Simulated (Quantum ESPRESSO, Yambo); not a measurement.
# Quasiparticle gap of AgRhO2 (R-3m) in Yambo, part 2 of 3

How does a plane-wave GW calculation on AgRhO2 (R-3m) run from the first input to the gap?

Quantum ESPRESSO 7.5 and Yambo 5.3.0; PBEsol and many-body steps on it, plane waves. Known limits of the many-body steps: not at the basis limit; no spin polarisation; d shell near the gap, gap tends to lie low; d states lean on the start; no spin-orbit coupling.

So far. Step 2 (Ground state): The gap is indirect, with the least direct gap 0.13 eV higher. Step 3 (Bands along the symmetry lines): The gap is 0.427 eV, −0.139 eV from the run before at this level.

**4. Empty states on the mesh, 4×4×4 mesh, 183 bands**

Level of this step: DFT, PBEsol, plane waves, norm-conserving pseudopotentials (Quantum ESPRESSO).

The sums over transitions need many empty states on a uniform mesh; this step solves for them.

pw.in reads:

```
&control
  calculation = 'nscf'
  prefix = 'x'
  outdir = 'o'
  pseudo_dir = 'pseudo'
/
&system
  ibrav = 0
  nat = 4
  ntyp = 3
  ecutwfc = 80.0
  nbnd = 183
  force_symmorphic = .true.
/
&electrons
  conv_thr = 1e-9
  electron_maxstep = 80
  diago_full_acc = .true.
  diago_thr_init = 5e-6
/
ATOMIC_SPECIES
  Ag 107.87 Ag.upf
  Rh 102.91 Rh.upf
  O 15.999 O.upf
CELL_PARAMETERS angstrom
  1.5592178274 0.9002148324 6.3331222100
  -1.5592178274 0.9002148324 6.3331222100
  0.0000000000 -1.8004296647 6.3331222100
ATOMIC_POSITIONS crystal
  Ag 0.0000000000 0.0000000000 0.0000000000
  Rh 0.5000000000 0.5000000000 0.5000000000
  O 0.8869750000 0.8869750000 0.8869750000
  O 0.1130250000 0.1130250000 0.1130250000
K_POINTS automatic
  4 4 4 0 0 0
```

Started as:

```
OMP_NUM_THREADS=1 mpirun -n 4 pw.x -nk 4 -in pw.in > pw.out
```

Log:

```text
[banner, memory and clock lines left out]
Program PWSCF v.7.5 starts

     Atomic positions and unit cell read from directory:
     o/x.save/

     Message from routine setup:
     using ibrav=0 with symmetry is DISCOURAGED, use correct ibrav instead

     G-vector sticks info

     bravais-lattice index     =            0
     lattice parameter (alat)  =      12.4421  a.u.
     unit-cell volume          =     359.9305 (a.u.)^3
     number of atoms/cell      =            4
     number of atomic types    =            3
     number of electrons       =        48.00
     number of Kohn-Sham states=          183
     kinetic-energy cutoff     =      80.0000  Ry
     charge density cutoff     =     320.0000  Ry
     Exchange-correlation= PBESOL
                           (   1   4  10   8   0   0   0)

     celldm(1)=  12.442090  celldm(2)=   0.000000  celldm(3)=   0.000000
     celldm(4)=   0.000000  celldm(5)=   0.000000  celldm(6)=   0.000000

     crystal axes: (cart. coord. in units of alat)
               a(1) = (   0.236817   0.136726   0.961886 )
               a(2) = (  -0.236817   0.136726   0.961886 )
               a(3) = (   0.000000  -0.273452   0.961886 )

     reciprocal axes: (cart. coord. in units 2 pi/alat)
               b(1) = (  2.111338  1.218981  0.346542 )
               b(2) = ( -2.111338  1.218981  0.346542 )
               b(3) = (  0.000000 -2.437963  0.346542 )
     Pseudo is Norm-conserving + core correction, Zval = 19.0
     Generated using ONCVPSP code by D. R. Hamann
     Using radial grid of 1538 points,  6 beta functions with:
     Pseudo is Norm-conserving + core correction, Zval = 17.0
     Generated using ONCVPSP code by D. R. Hamann
     Using radial grid of 1568 points,  6 beta functions with:
     Pseudo is Norm-conserving + core correction, Zval =  6.0
     Generated using ONCVPSP code by D. R. Hamann
     Using radial grid of  936 points,  5 beta functions with:
     Ag               19.00   107.87000     Ag( 1.00)
     Rh               17.00   102.91000     Rh( 1.00)
     O                 6.00    15.99900     O ( 1.00)

     12 Sym. Ops., with inversion, found

   Cartesian axes

     site n.     atom                  positions (alat units)
         1        Ag     tau(   1) = (   0.0000000   0.0000000   0.0000000  )
         2        Rh     tau(   2) = (   0.0000000   0.0000000   1.4428283  )
         3        O      tau(   3) = (  -0.0000000   0.0000000   2.5595053  )
         4        O      tau(   4) = (  -0.0000000   0.0000000   0.3261513  )

     number of k points=    13
                       cart. coord. in units 2pi/alat
        k(    1) = (   0.0000000   0.0000000   0.0000000), wk =   0.0312500
        k(    2) = (   0.0000000  -0.6094907   0.0866354), wk =   0.1875000
        k(    3) = (   0.0000000   1.2189813  -0.1732708), wk =   0.0937500
[...]
k(   12) = (   1.5835032   0.3047453  -0.1732708), wk =   0.1875000
        k(   13) = (   0.0000000   0.0000000  -0.5198124), wk =   0.0312500

     Dense  grid:    34827 G-vectors     FFT dimensions: (  72,  72,  72)

     The potential is recalculated from file :
     o/x.save/charge-density

     Starting wfcs are   28 randomized atomic wfcs +  155 random wfcs

     Band Structure Calculation

     End of band structure calculation

          k = 0.0000 0.0000 0.0000 (  4385 PWs)   bands (ev):

   -78.8487 -66.0484 -42.3809 -42.3222 -42.3222 -33.9522 -33.9522 -33.8590
    -7.0643  -5.7178   4.8407   6.0461   6.0461   7.4891   8.6111   8.6111
     8.7039   9.2919   9.2919   9.6714   9.6714  10.9108  10.9108  11.4713
[...]
[... 11 further rows ...]
[...]
119.9908 120.2138 120.5296 121.1743 121.1743 122.5337 123.0418

          k = 0.0000-0.6095 0.0866 (  4349 PWs)   bands (ev):

[...]
[... 11 further rows ...]
[...]
119.4710 121.1419 121.3618 121.4772 121.6389 121.6801 122.5525

          k = 0.0000 1.2190-0.1733 (  4338 PWs)   bands (ev):

[...]
60.1943  61.0103  61.0250  61.7085  62.0687  63.2045  64.1257  65.1504
     [... 11 further rows ...]
   115.2797 115.6216 115.7549 116.4264 117.3667 117.6034 118.4860 118.9160
   119.3393 119.8940 119.9371 120.9255 121.1836 121.7692 121.8632

          k =-0.5278-0.3047 0.1733 (  4369 PWs)   bands (ev):

     [... further k-points ...]

     highest occupied, lowest unoccupied level (ev):    12.4115   13.0339

     XML data file, pseudopotentials, collected wavefunctions
```

It took 72 s on 4 MPI ranks of Arm Neoverse V1, shared host; peak memory 0.54 GiB; 4.8 min of CPU time.

Numbers from this step:

```
gap                                                           : 0.6223 eV
k of the valence top                                          : -0.5, -0.5, -0.5
k of the conduction bottom                                    : 0.25, -0.5, -0.5
least direct gap                                              : 0.6964 eV
k points computed                                             : 13
lowest point of the top converged band, above the valence top : 109.2825 eV
```

On this mesh the gap is 0.622 eV. The earlier step found 0.566 eV, so this mesh misses an edge.

**5. Conversion and set-up**

This step: Yambo 5.3.0; conversion and set-up on PBEsol, plane waves, norm-conserving pseudopotentials.

The states are converted to the many-body program's format and the q mesh is built.

Started as:

```
(cd o/x.save; p2y > p2y.log; mv SAVE ../..); yambo > setup.log
```

Log:

```text
 Yambo, version 5.3.0

 [02] CORE Variables Setup
 =========================

  [02.01] Unit cells
  ==================

  Cell kind             :  Unknown
  Atoms in the cell     :  Ag  Rh  O
  number of Ag atoms    :  1
  number of Rh atoms    :  1
  number of O  atoms    :  2

  List of atomic masses
  Mass of Ag    :  107.8700
  Mass of Rh    :  102.9100
  Mass of O     :  15.99900

  List of atomic coordinates    : [cc]
  Ag1       :  0.000000  0.000000  0.000000  order 1
  Rh1       :   0.0000      0.94486E-10   17.952      order 2
  O1       : -0.11025E-15  0.16761E-09   31.846      order 3
  O2       : -0.12422E-16  0.21359E-10   4.0580      order 4

  Alat factors          :  11.96787  11.96787  11.96787 [a.u.]
  Direct lattice volume :  359.9305 [a.u.]
  Direct lattice vectors:  A[ 1 ]  A[ 2 ]  A[ 3 ]
   A[ 1 ]:  0.246200  0.142144  1.000000  [iru]
    2.94649   1.70116  11.96787  [cc]
   A[ 2 ]: -0.246200  0.142144  1.000000  [iru]
   -2.94649   1.70116  11.96787  [cc]
   A[ 3 ]:  0.000000 -0.284288  1.000000  [iru]
    0.00000  -3.40232  11.96787  [cc]

  Recip. lattice volume :  0.689161 [a.u.]
  Recip. lattice vectors:  B[ 1 ]  B[ 2 ]  B[ 3 ]
   B[ 1 ]:  2.030865  1.172521  0.333333  [iku]
   1.066214  0.615579  0.175002  [cc]
   B[ 2 ]: -2.030865  1.172521  0.333333  [iku]
  -1.066214  0.615579  0.175002  [cc]
   B[ 3 ]: -0.30748E-16  -2.3450      0.33333      [iku]
  -0.16143E-16  -1.2312      0.17500      [cc]

  [02.02] Symmetries
  ==================

  Inversion symmetry    : yes
  Spatial inversion     : yes
  Inversion index       :   7
  K-space Time-reversal : no
  Magnetic symmetries   : no
  Group table correct   : yes
  Symmetries units      :  [cc]

   [S  1]:   1.0000     -0.77507E-17 -0.34687E-17  0.11956E-16   1.0000     -0.11415E-15 -0.35834E-17 -0.18899E-16   1.0000
   [S  2]:   1.0000      0.77507E-17  0.34687E-17  0.11956E-16  -1.0000      0.11415E-15 -0.35834E-17  0.18899E-16  -1.0000
   [S  3]: -0.50000      0.86603     -0.34687E-17 -0.86603     -0.50000     -0.11415E-15  0.45582E-11  0.78950E-11   1.0000
[...]
[S 11]:  0.50000      0.86603     -0.34687E-17  0.86603     -0.50000     -0.11415E-15 -0.45582E-11  0.78950E-11   1.0000
   [S 12]:  0.50000     -0.86603     -0.34687E-17 -0.86603     -0.50000     -0.11415E-15  0.45582E-11  0.78950E-11   1.0000

  [02.03] Reciprocal space
  ========================

  nG shells         :  2664
  nG charge         :   34827
  nG WFs            :   5842
  nC WFs            :   4402
  G-vecs. in first 80 shells:  [ Number ]
     1    3    5   11   17   23   29   31   37
    43   45   51   57   69   75   87   93   99
   105  111  117  119  131  137  143  149  161
[...]
581   593   599   611   623   635   647   653
  ...
  Shell energy in first 80 shells:  [ mHa ]
[...]
K [ 9]         [rlu]:  0.250000  0.250000 -0.500000
[...]
K [10]         [rlu]:  0.250000  0.250000 -0.250000
[...]
K [11]         [rlu]:  0.250000 -0.500000 -0.500000
[...]
K [12]         [rlu]:  0.250000 -0.500000 -0.250000
         WF components:   4344
  K [13]         [rlu]: -0.500000 -0.500000 -0.500000
         WF components:   4402

  [02.05] Energies & Occupations
  ==============================

  [X] === General ===
  [X] Electronic Temperature                        :  0.000000  0.000000 [eV K]
  [X] Bosonic    Temperature                        :  0.000000  0.000000 [eV K]
  [X] Finite Temperature mode                       : no
  [X] El. density                                   :  0.89995E+24 [cm-3]
  [X] Fermi Level                                   :  12.41153 [eV]

  [X] === Gaps and Widths ===
  [X] Conduction Band Min                           :  0.622327 [eV]
  [X] Valence Band Max                              :  0.000000 [eV]
  [X] Filled Bands                                  :  24
  [X] Empty Bands                                   :   25  183
  [X] Direct Gap                                    :  0.696431 [eV]
  [X] Direct Gap localized at k                     :  11
  [X] Indirect Gap                                  :  0.622327 [eV]
  [X] Indirect Gap between kpts                     :  13  11
  [X] Last valence band width                       :  0.940270 [eV]
  [X] 1st conduction band width                     :  1.300697 [eV]

  E @ K [ 1]:  [eV]
  -91.26022 -78.45994 -54.79243 -54.73376 -54.73376 -46.36375 -46.36375 -46.27055
[...]
occ @ K [ 1]
[...]
E @ K [ 2]:  [eV]
[...]
occ @ K [ 2]
[...]
E @ K [ 3]:  [eV]
[...]
occ @ K [ 3]
[...]
E @ K [ 8]:  [eV]
[...]
occ @ K [ 8]
[...]
E @ K [ 9]:  [eV]
[...]
occ @ K [ 9]
[...]
E @ K [10]:  [eV]
[...]
occ @ K [10]
[...]
E @ K [11]:  [eV]
[...]
occ @ K [11]
[...]
E @ K [12]:  [eV]
[...]
occ @ K [12]
[...]
E @ K [13]:  [eV]
[...]
occ @ K [13]
[...]
0.000000  0.000000  0.000000  0.000000  0.000000  0.000000  0.000000  0.000000
   0.000000  0.000000  0.000000  0.000000  0.000000  0.000000  0.000000  0.000000

 [03] Transferred momenta grid and indexing
 ==========================================

 IBZ Q-points                                      :  13
 BZ  Q-points                                      :   64

 K/Q-points units:
 rlu = crystal or reduced units; cc = cartesian coordinates; iku = interal k-units

 Q [ 1]         [rlu]:  0.000000  0.000000  0.000000
 Q [ 2]         [rlu]:  0.16170E-16  0.30048E-16  0.25000
 Q [ 3]         [rlu]: -0.89173E-16 -0.89173E-16 -0.50000
[...]
Q [ 8]         [rlu]:  0.250000  0.250000  0.250000
 Q [ 9]         [rlu]:  0.250000  0.250000  0.500000
 Q [10]         [rlu]:  0.250000  0.250000 -0.250000
 Q [11]         [rlu]:  0.250000  0.500000  0.500000
 Q [12]         [rlu]:  0.250000  0.500000  0.750000
 Q [13]         [rlu]: -0.500000 -0.500000 -0.500000

  [03.01] X indexes
  =================

   [03.01.01] Sigma indexes
   ========================

 [06] Game Over & Game summary
```

(Continued in part 3 of 3.)

[Paths, hosts, dates, memory and timing lines, banners, echoed tables and standing remarks are left out of the program output.]

[Logs are printed without paths, hosts, clocks, repeated set-up lines and the standing remarks that a program may print on its own settings, such as how far it seeks lower states.]

[Runs of the session that timed out or met a known fault of the program may be left out.]

[Hosts, paths, dates, database ids (printed as entryN), source tags and the programs' standing remarks are cut or masked in the printed files.]
